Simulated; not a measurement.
# BN (P6_3/mmc): pressure against volume, fitted and tested on a withheld row

The database entry behind the starting cell differs from later determinations by our own check (about 0.3 % short, minor phase), so it need not match the best structure at ambient conditions.

System: BN (P6_3/mmc), 2 B and 2 N in the cell. From the study “Phonons of BN (P6_3/mmc) against volume”.

Method: DFT PBE+D3(BJ), scalar-relativistic, plane waves, PAW; PAW set soft_1. Settings shared by all rows: cutoff 420 eV, 12×12×4 k-mesh. Only the zone centre was solved, so an instability at another wavevector cannot show here.

Each row is one cell with its response, relaxed at fixed volume as far as symmetry leaves anything free; energies are extrapolated to zero smearing, and E0 is that at rest; the axis is the Cartesian z axis of the cell; shape and atoms are relaxed in each cell where symmetry leaves them free.

The table, with one value held back:

```
volume (Å³/atom)  pressure (GPa)
          8.0932           4.903
          8.2731           3.506
          8.4529           2.349
          8.6328           1.399
          8.8126               ?
          8.9025           0.281
          8.9925           0.000
          9.1723          -0.492
          9.3522          -0.872
           9.532          -1.156
```

Q: What pressure should the row at volume = 8.8126 Å³/atom hold? Fit a suitable law to the other rows.

**Law.** The bulk modulus is B = −dP/d ln V, and it changes with volume, so the pressure is fitted as a parabola in u = ln(V/8.9025). In symbols, P = c0 + c1 u + c2 u², with pressure in GPa.

**Fit.** Least squares on 9 rows gives c0 = 0.27623, c1 = -31.9648 and c2 = 169.469.

```
volume (Å³/atom)          u  computed      fit  computed − fit
          8.0932  -0.095308     4.903   4.8621          0.0409
          8.2731  -0.073323     3.506   3.5311         -0.0251
          8.4529  -0.051823     2.349   2.3878         -0.0388
          8.6328  -0.030763     1.399   1.4200         -0.0210
          8.9025          0     0.281   0.2762          0.0048
          8.9925   0.010059     0.000  -0.0281          0.0281
          9.1723   0.029856    -0.492  -0.5270          0.0350
          9.3522   0.049279    -0.872  -0.8874          0.0154
           9.532   0.068322    -1.156  -1.1166         -0.0394
```

At V = 8.9025, where u = 0, the slope gives B = −dP/d ln V = 32 GPa. The fit crosses zero pressure at u = 0.00908, V = 8.984 Å³/atom.

**Prediction.** At volume = 8.8126 Å³/atom, u = -0.01015, so the law predicts 0.6181 GPa. The computed value is 0.624 GPa, 0.0059 above the prediction. The row lies between fitted rows, so this is an interpolation. The miss is smaller than the rms residual of the fit, 0.0300.

Wall times in the study that this comes from, which may hold more runs than are used here (PBE+D3(BJ), BN, 4 atoms, k-mesh 12×12×4, cutoff 420 eV), all on 4 threads of Intel Xeon Platinum 8259CL at 2.50GHz (Skylake/Cascade Lake), shared host:

| run | runs | wall time |
| --- | --- | --- |
| cell relaxation | 11 | 2.1 to 5.3 s each |
| DFPT phonons and Raman tensors | 1 | 1.9 min |
| DFPT phonons | 9 | 12 to 27 s each |

[Logs are printed without paths, hosts, clocks, repeated set-up lines and the standing remarks that a program may print on its own settings, such as how far it seeks lower states.]

[Hosts, paths, dates, database ids (printed as entryN), source tags and the programs' standing remarks are cut or masked in the printed files.]
